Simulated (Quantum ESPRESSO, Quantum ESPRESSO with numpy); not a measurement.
# CuCl (Nantokite): band edges, effective masses and transport, part 4 of 4

How do electrons and holes move in CuCl (Nantokite)? Find the band edges, their curvature and the transport coefficients against doping.

Quantum ESPRESSO 7.5; DFT PBEsol, scalar-relativistic, plane waves, PseudoDojo norm-conserving pseudopotentials.

So far, gap on the ground-state mesh (eV): step 2 (a first look on a coarse mesh) 0.417; step 3 (ground state) 0.419.

The database entry behind the starting cell differs from later determinations by our own check (0.1 to 0.3 % short, probably kX units), so it need not match the best structure at ambient conditions.

In doubt: a PseudoDojo file used here is known to give poor structures and forces, which bears on pressures, cells, forces and phonons.

### 6. Transport from the interpolated bands

The bands are interpolated by star functions and summed on a fine mesh. With rigid bands and one relaxation time τ, the Seebeck coefficient is free of τ and the conductivities scale with it.

This step: DFT PBEsol, scalar-relativistic, plane waves, PseudoDojo norm-conserving pseudopotentials (Quantum ESPRESSO with numpy post-processing).

Numbers from this step:

| Property | Result |
| --- | --- |
| hole density-of-states mass at 300 K | 4.5 m_e, all valleys |
| electron density-of-states mass at 300 K | 0.206 m_e, all valleys; rough where light |
| gap used | 0.4194 eV |

Rigid bands, constant relaxation time; rows that the mesh does not resolve are left out; x, y and z agree. Transport, by row, the first 40 of 47 rows:

```
T (K)  doping (cm^-3, + holes)  mu - E_VBM (eV)  S x (uV/K)  sigma/tau x (1/(Ω m s))  kappa_e/tau x (W/(m K s))  S² sigma/tau x (W/(m K² s))  R_H, B along z (cm³/C)  Lorenz number (1e-8 V²/K²)  conductivity mass (m_e)  minority/majority carriers  mean S with tau ~ 1/DOS (uV/K)
  300                 -1.00e21            1.379         -12                  5.38e19                    3.94e14                       7.80e9                -0.00617                        2.44                    0.523                    1.60e-24                            -3.1
  300                 -3.00e20           0.9466       -21.7                  2.09e19                    1.52e14                       9.84e9                 -0.0207                        2.43                    0.405                    1.00e-16                            -8.4
  300                 -1.00e20           0.7145       -37.5                  8.54e18                    6.12e13                      1.20e10                 -0.0625                        2.39                     0.33                    2.40e-12                           -14.1
  300                 -3.00e19           0.5667       -70.3                  3.08e18                    2.10e13                      1.53e10                  -0.209                        2.27                    0.274                     2.40e-9                           -27.1
  300                 -1.00e19           0.4891      -122.7                  1.15e18                    7.21e12                      1.73e10                  -0.629                        2.09                    0.245                     1.50e-7                           -78.9
  300                 -3.00e18           0.4363      -203.9                  3.66e17                    2.15e12                      1.52e10                   -2.11                        1.96                    0.231                     3.70e-6                            -151
  300                 -1.00e18           0.4009      -290.5                  1.25e17                    7.10e11                      1.05e10                   -6.32                         1.9                    0.226                     4.40e-5                          -233.8
  300                 -1.00e17           0.3383      -483.4                  1.27e16                    7.92e10                       2.96e9                   -62.7                        2.08                    0.223                      0.0049                            -426
  300                  1.00e17            0.201         817                  1.73e15                    7.04e10                       1.16e9                    39.1                        13.6                     1.64                       0.005                          -561.2
  300                  1.00e18           0.1416       685.5                  1.66e16                    9.40e10                       7.80e9                    6.04                        1.89                      1.7                     5.10e-5                           571.4
  300                  3.00e18           0.1131       591.5                  4.98e16                    2.65e11                      1.74e10                    2.02                        1.77                      1.7                     5.60e-6                           539.6
  300                  1.00e19           0.0817         488                  1.66e17                    8.78e11                      3.95e10                   0.606                        1.76                      1.7                     5.00e-7                           443.6
  300                  3.00e19           0.0526       393.9                  4.97e17                    2.64e12                      7.71e10                   0.201                        1.77                      1.7                     5.40e-8                           350.4
  300                  1.00e20            0.019         292                  1.65e18                    8.91e12                      1.41e11                  0.0599                         1.8                     1.71                     4.40e-9                           249.7
  300                  3.00e20          -0.0165       202.7                  4.90e18                    2.75e13                      2.01e11                  0.0196                        1.87                     1.72                    3.70e-10                           162.7
  300                  1.00e21          -0.0711       117.5                  1.57e19                    9.65e13                      2.17e11                  0.0056                        2.05                     1.79                    1.40e-11                            82.7
  600                 -1.00e21            1.375       -24.2                  5.36e19                    7.77e14                      3.13e10                -0.00618                        2.42                    0.525                    2.00e-12                            -5.9
  600                 -3.00e20             0.94       -43.4                  2.07e19                    2.95e14                      3.90e10                 -0.0208                        2.38                    0.408                     3.00e-8                             -16
  600                 -1.00e20           0.7036       -73.9                  8.36e18                    1.14e14                      4.57e10                 -0.0629                        2.28                    0.337                     8.70e-6                           -29.8
  600                 -3.00e19           0.5472      -130.2                  2.93e18                    3.70e13                      4.96e10                  -0.211                        2.11                    0.289                     6.00e-4                           -70.3
  600                 -1.00e19           0.4558      -200.8                  1.06e18                    1.39e13                      4.29e10                  -0.627                        2.18                    0.267                        0.01                          -140.2
  600                 -3.00e18           0.3861      -268.4                  3.76e17                    9.07e12                      2.71e10                    -1.8                        4.01                        -                        0.12                          -224.1
  600                 -1.00e18           0.3501      -272.5                  2.11e17                    1.14e13                      1.57e10                   -3.09                        8.99                        -                        0.45                          -275.6
  600                 -1.00e17           0.3309        -240                  1.59e17                    1.40e13                       9.14e9                   -3.85                        14.7                        -                        0.92                          -304.3
  600                  1.00e17           0.3266      -227.1                  1.50e17                    1.47e13                       7.71e9                      -4                        16.4                        -                        0.92                            -311
  600                  1.00e18            0.308      -140.8                  1.20e17                    1.78e13                       2.38e9                   -4.31                        24.6                        -                        0.46                          -339.1
  600                  3.00e18           0.2753       122.3                  1.03e17                    2.06e13                       1.54e9                   -2.89                        33.4                        -                        0.13                          -385.1
  600                  1.00e19           0.2193       463.8                  1.73e17                    1.35e13                      3.72e10                  0.0471                        13.1                     1.66                       0.015                          -402.7
  600                  3.00e19           0.1627       468.1                  4.66e17                    9.24e12                      1.02e11                   0.165                        3.31                     1.82                      0.0017                            -118
  600                  1.00e20           0.0988       377.9                  1.53e18                    1.75e13                      2.18e11                  0.0557                        1.91                     1.84                     1.50e-4                             238
  600                  3.00e20           0.0372       286.7                  4.55e18                    4.94e13                      3.74e11                  0.0186                        1.81                     1.86                     1.50e-5                           228.7
  600                  1.00e21          -0.0415       190.9                  1.48e19                    1.66e14                      5.38e11                 0.00546                        1.88                     1.91                     1.00e-6                             144
  900                 -3.00e20           0.9288       -64.6                  2.04e19                    4.25e14                      8.52e10                 -0.0209                        2.31                    0.414                     2.90e-5                           -24.8
  900                 -1.00e20           0.6854      -107.1                  8.13e18                    1.62e14                      9.32e10                 -0.0632                        2.21                    0.347                       0.002                           -50.2
  900                 -3.00e19           0.5205      -166.8                  2.92e18                    7.24e13                      8.12e10                  -0.198                        2.76                        -                       0.053                          -106.9
  900                 -1.00e19           0.4389      -187.4                  1.48e18                    7.52e13                      5.18e10                  -0.393                        5.66                        -                        0.32                          -161.8
  900                 -3.00e18           0.4051        -171                  1.10e18                    8.98e13                      3.23e10                  -0.502                        9.03                        -                        0.71                            -190
  900                 -1.00e18           0.3955      -160.3                  1.02e18                    9.53e13                      2.62e10                   -0.53                        10.4                        -                        0.89                          -198.8
  900                 -1.00e17           0.3912      -154.4                  9.87e17                    9.79e13                      2.35e10                  -0.542                          11                        -                        0.99                          -202.4
  900                  1.00e17           0.3903        -153                  9.80e17                    9.85e13                      2.30e10                  -0.544                        11.2                        -                        0.99                          -203.5
```

Mean of the diagonal. Seebeck coefficient against p-type doping:

| p-type doping (cm^-3) | 300 K (μV/K) | 600 K (μV/K) | 900 K (μV/K) |
| --- | --- | --- | --- |
| 1.0e17 | 817 | -227 | -153 |
| 1.0e18 | 686 | -141 | -146 |
| 3.0e18 | 592 | 122 | -129 |
| 1.0e19 | 488 | 464 | -46.8 |
| 3.0e19 | 394 | 468 | 202 |
| 1.0e20 | 292 | 378 | 380 |
| 3.0e20 | 203 | 287 | 333 |
| 1.0e21 | 118 | 191 | 240 |

The density of states has structure finer than the step of the table below, so its rows give means over 0.1 eV, whole bins alone (the curve runs from -1.5 to 1.9 eV). Peaks (eV: height): -1.46: 19.8, -1.34: 15.8, -0.80: 7.36.

Table of density of states by energy, zero at the valence-band maximum; means over each step:

```
energy (eV)  density of states (states/eV/cell)
       -1.4                                9.51
       -1.3                                7.80
       -1.2                                2.83
       -1.1                                6.09
       -1.0                                5.57
       -0.9                                5.41
       -0.8                                6.71
       -0.7                                6.10
       -0.6                                5.23
       -0.5                                3.54
       -0.4                                2.55
       -0.3                                1.88
       -0.2                                1.35
       -0.1                               0.859
        0.0                               0.198
        0.1                                   0
        0.2                                   0
        0.3                                   0
        0.4                              9.5e-4
        0.5                             0.00790
        0.6                              0.0157
        0.7                              0.0239
        0.8                              0.0305
        0.9                              0.0406
        1.0                              0.0486
        1.1                              0.0572
        1.2                              0.0680
        1.3                              0.0761
        1.4                              0.0879
        1.5                              0.0980
        1.6                               0.110
        1.7                               0.125
        1.8                               0.136
```

The hot, lightly doped rows show conduction by both carriers. Its onset is set by the gap, which a semilocal level does not get right.

Settings: bands on 22×22×22 points, 2036 star functions (5 a point), sums on 120×120×120; no shift of the gap.

The thermal density-of-states mass of electrons, 0.21 mₑ, agrees with 0.19 mₑ from the curvature and the valley count.

### 7. What came out

- gap: 0.419 eV, direct
- valence-band maximum: Γ
- conduction-band minimum: Γ
- electron masses (mₑ): 0.187, 0.187, 0.187
- hole masses along [100], from the top branch down (mₑ): 1.51, 1.51, 0.304
- hole masses along [111], from the top branch down (mₑ): 3.08, 3.08, 0.252
- Seebeck coefficient at 300 K, n-type 1e19 cm⁻³ (x, y, z): -123, -123, -123 µV/K
- Seebeck coefficient at 300 K, p-type 1e19 cm⁻³ (x, y, z): 488, 488, 488 µV/K

What this shows: CuCl (Nantokite) has a direct gap of 0.42 eV at this level, from Γ to Γ, with conductivity masses of 0.19 mₑ (from the curvature) for electrons and 1.7 mₑ (thermal average) for holes. The conduction valley is nearly isotropic. The valence top is 3-fold degenerate, so holes have several branches whose masses depend on direction. At 1e20 cm⁻³ and 300 K the power factor over τ is larger for holes, by a factor of 12; equal relaxation times are assumed, which favours heavy bands. At low doping and high temperature, carriers excited across this gap cut the Seebeck coefficient and raise the Lorenz number. In a two-band k·p picture mₑ/m* = 1 + E_P/E_g, which gives a Kane energy of 2 eV: the mass scales with the gap, so a level that opens the gap makes the electrons heavier. Between 1e17 and 1e18 cm⁻³ the Seebeck coefficient of electrons falls by 193 µV/K, the (k/e) ln 10 = 198 µV/K a decade of a non-degenerate gas. Semilocal functionals usually give gaps that are too small, and light masses that are too light along with them. Without spin–orbit coupling the valence top is threefold; the coupling would split off one band and change the heavy-hole masses.

Wall times in the study that this comes from, which may hold more runs than are used here (Quantum ESPRESSO's pw.x, CuCl, 2 atoms, cutoff 92 Ry), all on 8 MPI ranks of Arm Neoverse V1, shared host:

| run | level | k-mesh | dense mesh | wall time |
| --- | --- | --- | --- | --- |
| SCF | PBEsol, spin-polarised | 6×6×6 | – | 7.3 s |
| SCF | PBEsol | 12×12×12 | – | 15 s |
| states at fixed density | PBEsol | 22×22×22 | 22×22×22 | 38 s |
| bands at fixed density | PBEsol | – | – | 13 s |

Each time is that of one step. Some steps read the files of earlier runs, which need not all be listed here.

[Launcher and loader lines and one remark on files are left out of these logs.]

[Logs are printed without paths, hosts, clocks, repeated set-up lines and the standing remarks that a program may print on its own settings, such as how far it seeks lower states.]

[Hosts, paths, dates, database ids (printed as entryN), source tags and the programs' standing remarks are cut or masked in the printed files.]
